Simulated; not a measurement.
# Levels of theory for the phonons of MgB2 (P6/mmm)

Which level is worth its cost for the vibrations of MgB2 (P6/mmm)?

Main program and level: unnamed code; DFT PBEsol, scalar-relativistic, plane waves, PAW; PAW set soft_1, in the first sound run; inputs show where later runs differ.

**Measured values to reproduce.**

For MgB2, hexagonal AlB2-type (single crystals, earlier experiments, 300 K), “Multi-Gap Superconductivity in MgB2: Magneto-Raman Spectroscopy” (2007, arxiv:0710.2801) quotes earlier work: Raman mode (E2g boron stretching mode at Gamma) about 635 cm⁻¹ [Rounded summary of several literature measurements; very broad, strongly anharmonic line …].

Report form: the programs' logs are mostly left out.

## 1. The structure

The structure is hexagonal, space group P6/mmm (No. 191). The conventional cell has a = 3.085 Å, b = 3.085 Å, c = 3.523 Å, α = 90.00°, β = 90.00°, γ = 120.00°. Nearest to Mg lie 12 B at 2.51 Å. Nearest to B lie 3 B at 1.78 Å and 6 Mg at 2.51 Å. Farther neighbours are not listed.

## 2. Bringing the structure to rest

Harmonic phonons are second derivatives at a point where the forces vanish, and they are wanted at zero stress, so atoms and cell are relaxed first.

The input, input.yaml:

```yaml
crystal:
  lattice:
    - [3.085, 0.0, 0.0]
    - [-1.5425, 2.6716883707, 0.0]
    - [0.0, 0.0, 3.523]
  atoms:
    - { symbol: Mg, position: [0.0, 0.0, 0.0] }
    - { symbol: B, position: [0.3333333333, 0.6666666667, 0.5] }
    - { symbol: B, position: [0.6666666667, 0.3333333333, 0.5] }
kpoints:
  mp_grid: { grid: [15, 15, 12] }
hamiltonian:
  xc: pbesol
  pseudopotentials: { kind: paw, paw: { folder: soft_1 }, xc_functional: pbe }
scf:
  occupations: { method: gaussian, width: 0.1 }
output:
  forces: true
  stress: true
  eigenvalues: true
  write_density: true
  write_potential: true
  elf: true
  volumetric_format: npy
relax:
  adjacent_minimum: "off"
  f_tol: 0.005
  max_steps: 80
  cell: { stress_tol: 0.05 }
```

The run is started by

```
$ dft run input.yaml --threads 4 --pin off --max-ram 16384MiB --backend cpu --events-out ev --progress --plain --runs-dir out
```

It took 5.1 s on 4 threads of Arm Neoverse V1, shared host; peak memory 0.37 GiB; 19 s of CPU time.

Relaxation path:

```tsv
step	energy less that of the first step (eV)	largest force component (eV/Å)	pressure (GPa)	volume (Å³)
1	0.0000	0.0000	-3.16	29.04
2	-0.0057	0.0000	-1.08	28.65
3	-0.0065	0.0000	0.03	28.45
4*	-0.0061	0.0000	0.01	28.45
```

Relaxation steps marked * repeat the geometry before them on a plane-wave basis chosen anew for their cell, so energy and pressure can jump there.

The run keeps the 24 symmetry operations that it works with, so distortions that break them were not tested.

```tsv
conventional cell, symmetrised	before	after	change
a (Å)	3.085	3.062	-0.8 %
b (Å)	3.085	3.062	-0.8 %
c (Å)	3.523	3.505	-0.5 %
volume (Å³/atom)	9.68	9.48	-2.0 %
```

The relaxed structure:

```xyz
3
Lattice="3.0615 0.0000 0.0000 -1.5308 2.6514 0.0000 0.0000 0.0000 3.5045" Properties=species:S:1:pos:R:3 pbc="T T T"
Mg    0.0000    0.0000    0.0000
B     0.0000    1.7676    1.7523
B     1.5308    0.8838    1.7523
```

Numbers from this step:

- pressure: 0.01257 GPa
- volume per atom: 9.482 Å³
- gap on the k-mesh: 0 eV

Valence density in the ab plane at fractional z = 0.500, with atoms of B within 0.2 Å of it. It is the smooth field of the valence electrons, not physical close to the nuclei.

Values in e/Å³, 16 rows by 16 columns:
```
0.12 0.14 0.19 0.28 0.40 0.56 0.73 0.84 0.84 0.73 0.56 0.40 0.28 0.19 0.14 0.12
0.15 0.19 0.26 0.37 0.52 0.68 0.82 0.88 0.82 0.68 0.52 0.37 0.26 0.19 0.15 0.14
0.22 0.28 0.37 0.50 0.65 0.76 0.81 0.81 0.76 0.65 0.50 0.37 0.28 0.22 0.19 0.19
0.32 0.40 0.52 0.65 0.72 0.65 0.57 0.65 0.72 0.65 0.52 0.40 0.32 0.28 0.26 0.28
0.46 0.56 0.68 0.76 0.65 0.40 0.40 0.65 0.76 0.68 0.56 0.46 0.40 0.37 0.37 0.40
0.63 0.73 0.82 0.81 0.57 0.40 0.57 0.81 0.82 0.72 0.63 0.56 0.52 0.50 0.52 0.56
0.77 0.84 0.88 0.81 0.65 0.65 0.81 0.88 0.84 0.77 0.72 0.68 0.65 0.65 0.68 0.73
0.83 0.84 0.82 0.76 0.72 0.76 0.82 0.84 0.83 0.84 0.82 0.76 0.72 0.76 0.82 0.84
0.77 0.73 0.68 0.65 0.65 0.68 0.72 0.77 0.84 0.88 0.81 0.65 0.65 0.81 0.88 0.84
0.63 0.56 0.52 0.50 0.52 0.56 0.63 0.72 0.82 0.81 0.57 0.40 0.57 0.81 0.82 0.73
0.46 0.40 0.37 0.37 0.40 0.46 0.56 0.68 0.76 0.65 0.40 0.40 0.65 0.76 0.68 0.56
0.32 0.28 0.26 0.28 0.32 0.40 0.52 0.65 0.72 0.65 0.57 0.65 0.72 0.65 0.52 0.40
0.22 0.19 0.19 0.22 0.28 0.37 0.50 0.65 0.76 0.81 0.81 0.76 0.65 0.50 0.37 0.28
0.15 0.14 0.15 0.19 0.26 0.37 0.52 0.68 0.82 0.88 0.82 0.68 0.52 0.37 0.26 0.19
0.12 0.12 0.14 0.19 0.28 0.40 0.56 0.73 0.84 0.84 0.73 0.56 0.40 0.28 0.19 0.14
0.11 0.12 0.15 0.22 0.32 0.46 0.63 0.77 0.83 0.77 0.63 0.46 0.32 0.22 0.15 0.12
```
Columns run along a (3.1 Å), rows up along b (3.1 Å). Atoms in or near the plane, at fractional coordinates: B at (0.33, 0.67), B at (0.67, 0.33).

Electrostatic potential energy in the ab plane at fractional z = 0.500, with atoms of B within 0.2 Å of it. With pseudopotentials it is smooth inside the atoms' cores, unlike the true potential.

Ten even steps from '0' (-33 eV) to '9' (12 eV):
```
9999987667899999
9999864346899999
9997410014799999
9984100014899999
9861000016899999
8740000047888788
8630000368764467
8641114686411146
8764467863000036
8887888740000047
9999998610000168
9999998410001489
9999997410014799
9999998643468999
9999998766789999
9999998888899999
```
Columns run along a (3.1 Å; values clipped at the 3rd and 97th percentile), rows up along b (3.1 Å). Atoms in or near the plane, at fractional coordinates: B at (0.33, 0.67), B at (0.67, 0.33).

ELF in the ab plane at fractional z = 0.500, with atoms of B within 0.2 Å of it. It is the smooth field of the valence electrons, not physical close to the nuclei.

Values, 16 rows by 16 columns:
```
0.08 0.13 0.25 0.44 0.62 0.76 0.85 0.88 0.89 0.85 0.76 0.62 0.44 0.25 0.14 0.08
0.16 0.25 0.40 0.54 0.64 0.71 0.75 0.76 0.74 0.71 0.64 0.54 0.40 0.25 0.16 0.14
0.32 0.44 0.54 0.58 0.54 0.44 0.36 0.36 0.44 0.54 0.58 0.54 0.44 0.32 0.25 0.25
0.53 0.62 0.64 0.54 0.29 0.08 0.02 0.07 0.29 0.54 0.64 0.62 0.53 0.44 0.40 0.44
0.72 0.76 0.71 0.44 0.08 0.00 0.01 0.08 0.44 0.71 0.76 0.72 0.62 0.54 0.54 0.62
0.84 0.85 0.75 0.36 0.02 0.01 0.02 0.36 0.74 0.85 0.84 0.76 0.64 0.58 0.64 0.76
0.90 0.88 0.76 0.36 0.07 0.08 0.36 0.76 0.89 0.90 0.85 0.71 0.54 0.54 0.71 0.85
0.92 0.89 0.74 0.44 0.29 0.44 0.74 0.89 0.91 0.89 0.74 0.44 0.29 0.44 0.74 0.89
0.90 0.85 0.71 0.54 0.54 0.71 0.85 0.90 0.89 0.76 0.36 0.08 0.07 0.36 0.76 0.88
0.84 0.76 0.64 0.58 0.64 0.76 0.84 0.85 0.74 0.36 0.02 0.01 0.02 0.36 0.75 0.85
0.72 0.62 0.54 0.54 0.62 0.72 0.76 0.71 0.44 0.08 0.01 0.00 0.08 0.44 0.71 0.76
0.53 0.44 0.40 0.44 0.53 0.62 0.64 0.54 0.29 0.07 0.02 0.08 0.29 0.54 0.64 0.62
0.32 0.25 0.25 0.32 0.44 0.54 0.58 0.54 0.44 0.36 0.36 0.44 0.54 0.58 0.54 0.44
0.16 0.14 0.16 0.25 0.40 0.54 0.64 0.71 0.74 0.76 0.75 0.71 0.64 0.54 0.40 0.25
0.08 0.08 0.14 0.25 0.44 0.62 0.76 0.85 0.89 0.88 0.85 0.76 0.62 0.44 0.25 0.13
0.06 0.08 0.16 0.32 0.53 0.72 0.84 0.90 0.92 0.90 0.84 0.72 0.53 0.32 0.16 0.08
```
Columns run along a (3.1 Å), rows up along b (3.1 Å). Atoms in or near the plane, at fractional coordinates: B at (0.33, 0.67), B at (0.67, 0.33).

In this step the volume went from 9.68 to 9.48 Å³/atom.

## 3. Tight relaxation

Phonons need a cell at rest on their own settings, so the relaxation is repeated with tight tolerances on forces and stress, using the mesh and the filling of the phonon run that follows.

input.yaml, the sections that differ from step 2:

```yaml
crystal:
  lattice:
    - [3.0615406015, 0.0, 0.0]
    - [-1.5307703008, 2.6513719356, 0.0]
    - [0.0, 0.0, 3.5045021667]
  atoms:
    - { symbol: Mg, position: [0.0, 0.0, 0.0] }
    - { symbol: B, position: [0.3333333333, 0.6666666667, 0.5] }
    - { symbol: B, position: [0.6666666667, 0.3333333333, 0.5] }
scf:
  occupations: { method: methfessel_paxton, width: 0.2 }
output:
  forces: true
  stress: true
  eigenvalues: true
relax:
  adjacent_minimum: "off"
  f_tol: 0.001
  max_steps: 60
  cell: { stress_tol: 0.01 }
# kpoints, hamiltonian: as in step 2
```

It took 4.3 s on 4 threads; peak memory 0.36 GiB.

Little changed from the start: no atom moved by 0.005 Å and no cell edge by 0.1 %.

Numbers from this step:

* pressure: 0.001795 GPa

The forces vanish by symmetry and the pressure is 0.002 GPa, within the tolerances set. The cell now holds 9.48 Å³/atom.

## 4. Phonons at this level, cutoff 420 eV, level PBEsol, PAW; PAW set soft 1

Phonons at the base level, against which the other rungs are read.

input.yaml, the sections that differ from step 3:

```yaml
crystal:
  lattice:
    - [3.0620590484, 0.0, 0.0]
    - [-1.5310295242, 2.6518209238, 0.0]
    - [0.0, 0.0, 3.5030837049]
  atoms:
    - { symbol: Mg, position: [0.0, 0.0, 0.0] }
    - { symbol: B, position: [0.3333333333, 0.6666666667, 0.5] }
    - { symbol: B, position: [0.6666666667, 0.3333333333, 0.5] }
output:
  eigenvalues: true
phonons:
  method: dfpt
# kpoints, hamiltonian, scf: as in step 3
# relax: removed
```

Run time: 15 s. Hardware: 4 threads; peak memory 0.71 GiB; 56 s of CPU time.

This step gave:

| Quantity | Value |
| --- | --- |
| sum-rule residual before enforcement | 7.04e-5 eV/Å² |
| point group | 6/mmm |
| highest optical mode at the zone centre (no LO-TO term) | 691.7 cm⁻¹ |
| lowest optical zone-centre mode | 339.1 cm⁻¹ |

Patterns of degenerate modes are one choice out of their space. Modes at Γ, with each element's share of the kinetic energy:

```tsv
mode	frequency (cm⁻¹)	symmetry	Mg %	B %
1	0.0	acoustic	53	47
2	0.0	acoustic	53	47
3	0.0	acoustic	53	47
4	339.1	E1u	47	53
5	339.1	E1u	47	53
6	407.9	A2u	47	53
7	590.6	E2g	0	100
8	590.6	E2g	0	100
9	691.7	B1g	0	100
```

Displacements in mode 5 (339.1 cm⁻¹), the largest set to 1:
```
Mg1  0.89  0.00  0.00
B2  -1.00  0.00  0.00
B3  -1.00  0.00  0.00
```

Displacements in mode 6 (407.9 cm⁻¹), the largest set to 1:
```
Mg1  0.00  0.00  0.89
B2   0.00  0.00 -1.00
B3   0.00  0.00 -1.00
```

Acoustic zeros apart, the lowest mode solved is real, 339 cm⁻¹.

## 5. Relaxation at the next level, cutoff 420 eV, level LDA, PAW; PAW set soft 1

LDA is the simplest rung. It overbinds, so a smaller cell is to be expected. The cell is relaxed at this level first, starting from the base cell; the level goes from PBEsol, PAW; PAW set soft_1 to LDA, PAW; PAW set soft_1.

This step: DFT LDA, scalar-relativistic, plane waves, PAW; PAW set soft_1.

input.yaml, the sections that differ from step 4:

```yaml
hamiltonian:
  xc: lda
  pseudopotentials: { kind: paw, paw: { folder: soft_1 }, xc_functional: pbe }
output:
  forces: true
  stress: true
  eigenvalues: true
relax:
  adjacent_minimum: "off"
  f_tol: 0.001
  max_steps: 60
  cell: { stress_tol: 0.01 }
# crystal, kpoints, scf: as in step 4
# phonons: removed
```

It took 8.3 s on 4 threads; peak memory 0.36 GiB.

The steps of the relaxation:

```tsv
step	energy less that of the first step (eV)	largest force component (eV/Å)	pressure (GPa)	volume (Å³)
1	0.0000	0.0000	-4.60	28.45
2	-0.0113	0.0000	-1.66	27.88
3	-0.0130	0.0000	0.08	27.59
4	-0.0130	0.0000	0.00	27.60
5	-0.0130	0.0000	0.00	27.60
6*	-0.0124	0.0000	-0.03	27.60
7	-0.0124	0.0000	0.00	27.59
8*	-0.0124	0.0000	0.00	27.59
```

Relaxation steps marked * repeat the geometry before them on a plane-wave basis chosen anew for their cell, so energy and pressure can jump there.

Forces are held to the 24 operations that the run works with; a distortion that breaks them can't arise in this run.

```tsv
conventional cell, symmetrised	before	after	change
a (Å)	3.062	3.035	-0.9 %
b (Å)	3.062	3.035	-0.9 %
c (Å)	3.503	3.459	-1.2 %
volume (Å³/atom)	9.48	9.20	-3.0 %
```

Final coordinates:

```
Mg B
1.0
     3.03471    0.00000    0.00000
    -1.51735    2.62813    0.00000
     0.00000    0.00000    3.45937
Mg B
1 2
Direct
  0.00000 0.00000 0.00000
  0.33333 0.66667 0.50000
  0.66667 0.33333 0.50000
```

Numbers from this step:

```
pressure        : -6.98e-4 GPa
volume per atom : 9.197 Å³
```

The volume is 9.20 Å³/atom, -3.0 % against the base level.

## 6. Phonons at this level, cutoff 420 eV, level LDA, PAW; PAW set soft 1

Phonons at this level's own cell.

input.yaml, the sections that differ from step 5:

```yaml
crystal:
  lattice:
    - [3.0347067731, 0.0, 0.0]
    - [-1.5173533866, 2.6281331586, 0.0]
    - [0.0, 0.0, 3.4593742411]
  atoms:
    - { symbol: Mg, position: [0.0, 0.0, 0.0] }
    - { symbol: B, position: [0.3333333333, 0.6666666667, 0.5] }
    - { symbol: B, position: [0.6666666667, 0.3333333333, 0.5] }
output:
  eigenvalues: true
phonons:
  method: dfpt
# kpoints, hamiltonian, scf: as in step 5
# relax: removed
```

It took 15 s on 4 threads; peak memory 0.69 GiB; 55 s of CPU time.

The highest optical mode at the zone centre (no LO-TO term) is 708.4 cm⁻¹, +16.7 cm⁻¹ against the base run, at a volume -3.0 % from the base. Acoustic zeros apart, the lowest mode solved is real, 346 cm⁻¹.

## 7. Relaxation at the next level, cutoff 420 eV, level PBE, PAW; PAW set soft 1

PBE is the common GGA; it tends to give cells a little large. The cell is relaxed at this level first, starting from the base cell; the level goes from PBEsol, PAW; PAW set soft_1 to PBE, PAW; PAW set soft_1.

This step: DFT PBE, scalar-relativistic, plane waves, PAW; PAW set soft_1.

The input, input.yaml:

```yaml
crystal:
  lattice:
    - [3.0620590484, 0.0, 0.0]
    - [-1.5310295242, 2.6518209238, 0.0]
    - [0.0, 0.0, 3.5030837049]
  atoms:
    - { symbol: Mg, position: [0.0, 0.0, 0.0] }
    - { symbol: B, position: [0.3333333333, 0.6666666667, 0.5] }
    - { symbol: B, position: [0.6666666667, 0.3333333333, 0.5] }
kpoints:
  mp_grid: { grid: [15, 15, 12] }
hamiltonian:
  xc: pbe
  pseudopotentials: { kind: paw, paw: { folder: soft_1 } }
scf:
  occupations: { method: methfessel_paxton, width: 0.2 }
output:
  forces: true
  stress: true
  eigenvalues: true
relax:
  adjacent_minimum: "off"
  f_tol: 0.001
  max_steps: 60
  cell: { stress_tol: 0.01 }
```

Run time: 8.7 s. Hardware: 4 threads; peak memory 0.36 GiB.

Step by step:

```tsv
step	energy less that of the first step (eV)	largest force component (eV/Å)	pressure (GPa)	volume (Å³)
1	0.0000	0.0000	2.18	28.45
2	-0.0024	0.0000	0.74	28.74
3	-0.0026	0.0000	-0.03	28.88
4	-0.0026	0.0000	0.00	28.88
5	-0.0026	0.0000	0.00	28.87
6*	-0.0030	0.0000	0.01	28.87
7	-0.0030	0.0000	0.00	28.88
8*	-0.0030	0.0000	0.00	28.88
```

Relaxation steps marked * repeat the geometry before them on a plane-wave basis chosen anew for their cell, so energy and pressure can jump there.

Forces are held to the 24 operations that the run works with; a distortion that breaks them can't arise in this run.

```tsv
conventional cell, symmetrised	before	after	change
a (Å)	3.062	3.073	+0.4 %
b (Å)	3.062	3.073	+0.4 %
c (Å)	3.503	3.531	+0.8 %
volume (Å³/atom)	9.48	9.63	+1.5 %
```

Final coordinates:

```xyz
3
Lattice="3.0731 0.0000 0.0000 -1.5366 2.6614 0.0000 0.0000 0.0000 3.5308" Properties=species:S:1:pos:R:3 pbc="T T T"
Mg    0.0000    0.0000    0.0000
B     0.0000    1.7743    1.7654
B     1.5366    0.8871    1.7654
```

The volume is 9.63 Å³/atom, +1.5 % against the base level.

## 8. Phonons at this level, cutoff 420 eV, level PBE, PAW; PAW set soft 1

input.yaml, the sections that differ from step 7:

```yaml
crystal:
  lattice:
    - [3.0731111949, 0.0, 0.0]
    - [-1.5365555974, 2.6613923634, 0.0]
    - [0.0, 0.0, 3.5308476752]
  atoms:
    - { symbol: Mg, position: [0.0, 0.0, 0.0] }
    - { symbol: B, position: [0.3333333333, 0.6666666667, 0.5] }
    - { symbol: B, position: [0.6666666667, 0.3333333333, 0.5] }
output:
  eigenvalues: true
phonons:
  method: dfpt
# kpoints, hamiltonian, scf: as in step 7
# relax: removed
```

Run time: 15 s. Hardware: 4 threads; peak memory 0.71 GiB; 56 s of CPU time.

Patterns of degenerate modes are one choice out of their space. Modes at Γ, with each element's share of the kinetic energy:

```tsv
mode	frequency (cm⁻¹)	symmetry	Mg %	B %
1	0.0	acoustic	53	47
2	0.0	acoustic	53	47
3	0.0	acoustic	53	47
4	329.5	E1u	47	53
5	329.5	E1u	47	53
6	397.2	A2u	47	53
7	569.8	E2g	0	100
8	569.8	E2g	0	100
9	686.2	B1g	0	100
```

The highest optical mode at the zone centre (no LO-TO term) is 686.2 cm⁻¹, -5.5 cm⁻¹ against the base run, at a volume +1.5 % from the base. Acoustic zeros apart, the lowest mode solved is real, 330 cm⁻¹.

## 9. Relaxation at the next level, cutoff 420 eV, level PBE+D3(BJ), PAW; PAW set soft 1

PBE is the common GGA; it tends to give cells a little large. A dispersion correction is added, which pulls weakly bound parts together and so changes the cell and the soft modes. The cell is relaxed at this level first, starting from the base cell; the level goes from PBEsol, PAW; PAW set soft_1 to PBE+D3(BJ), PAW; PAW set soft_1. More than one thing changes, so a shift can't be laid on one alone.

This step: DFT PBE+D3(BJ), scalar-relativistic, plane waves, PAW; PAW set soft_1.

The input, input.yaml:

```yaml
crystal:
  lattice:
    - [3.0620590484, 0.0, 0.0]
    - [-1.5310295242, 2.6518209238, 0.0]
    - [0.0, 0.0, 3.5030837049]
  atoms:
    - { symbol: Mg, position: [0.0, 0.0, 0.0] }
    - { symbol: B, position: [0.3333333333, 0.6666666667, 0.5] }
    - { symbol: B, position: [0.6666666667, 0.3333333333, 0.5] }
kpoints:
  mp_grid: { grid: [15, 15, 12] }
hamiltonian:
  xc: pbe
  dispersion: d3bj
  pseudopotentials: { kind: paw, paw: { folder: soft_1 } }
scf:
  occupations: { method: methfessel_paxton, width: 0.2 }
output:
  forces: true
  stress: true
  eigenvalues: true
relax:
  adjacent_minimum: "off"
  f_tol: 0.001
  max_steps: 60
  cell: { stress_tol: 0.01 }
```

Run time: 8.6 s. Hardware: 4 threads; peak memory 0.36 GiB.

The steps of the relaxation:

```tsv
step	energy less that of the first step (eV)	largest force component (eV/Å)	pressure (GPa)	volume (Å³)
1	0.0000	0.0000	-2.81	28.45
2	-0.0044	0.0000	-1.01	28.09
3	-0.0051	0.0000	0.05	27.91
4	-0.0051	0.0000	0.00	27.91
5	-0.0051	0.0000	0.00	27.91
6*	-0.0047	0.0000	-0.02	27.91
7	-0.0047	0.0000	0.00	27.91
8*	-0.0047	0.0000	0.00	27.91
```

Relaxation steps marked * repeat the geometry before them on a plane-wave basis chosen anew for their cell, so energy and pressure can jump there.

The run keeps the 24 symmetry operations that it works with, so distortions that break them were not tested.

```tsv
conventional cell, symmetrised	before	after	change
a (Å)	3.062	3.046	-0.5 %
b (Å)	3.062	3.046	-0.5 %
c (Å)	3.503	3.473	-0.8 %
volume (Å³/atom)	9.48	9.30	-1.9 %
```

The relaxed structure:

```xyz
3
Lattice="3.0460 0.0000 0.0000 -1.5230 2.6379 0.0000 0.0000 0.0000 3.4735" Properties=species:S:1:pos:R:3 pbc="T T T"
Mg    0.0000    0.0000    0.0000
B     0.0000    1.7586    1.7367
B     1.5230    0.8793    1.7367
```

The volume is 9.30 Å³/atom, -1.9 % against the base level.

The cell shrank by 1.9 % in volume.

## 10. Phonons at this level, cutoff 420 eV, level PBE+D3(BJ), PAW; PAW set soft 1

input.yaml, the sections that differ from step 9:

```yaml
crystal:
  lattice:
    - [3.0460414877, 0.0, 0.0]
    - [-1.5230207439, 2.6379493093, 0.0]
    - [0.0, 0.0, 3.473487948]
  atoms:
    - { symbol: Mg, position: [0.0, 0.0, 0.0] }
    - { symbol: B, position: [0.3333333333, 0.6666666667, 0.5] }
    - { symbol: B, position: [0.6666666667, 0.3333333333, 0.5] }
output:
  eigenvalues: true
phonons:
  method: dfpt
# kpoints, hamiltonian, scf: as in step 9
# relax: removed
```

It took 15 s on 4 threads; peak memory 0.7 GiB.

The highest optical mode at the zone centre (no LO-TO term) is 701.2 cm⁻¹, +9.6 cm⁻¹ against the base run, at a volume -1.9 % from the base. Acoustic zeros apart, the lowest mode solved is real, 350 cm⁻¹.

[end of part 1 of 2]

[Logs are printed without paths, hosts, clocks, repeated set-up lines and the standing remarks that a program may print on its own settings, such as how far it seeks lower states.]

[Hosts, paths, dates, database ids (printed as entryN), source tags and the programs' standing remarks are cut or masked in the printed files.]
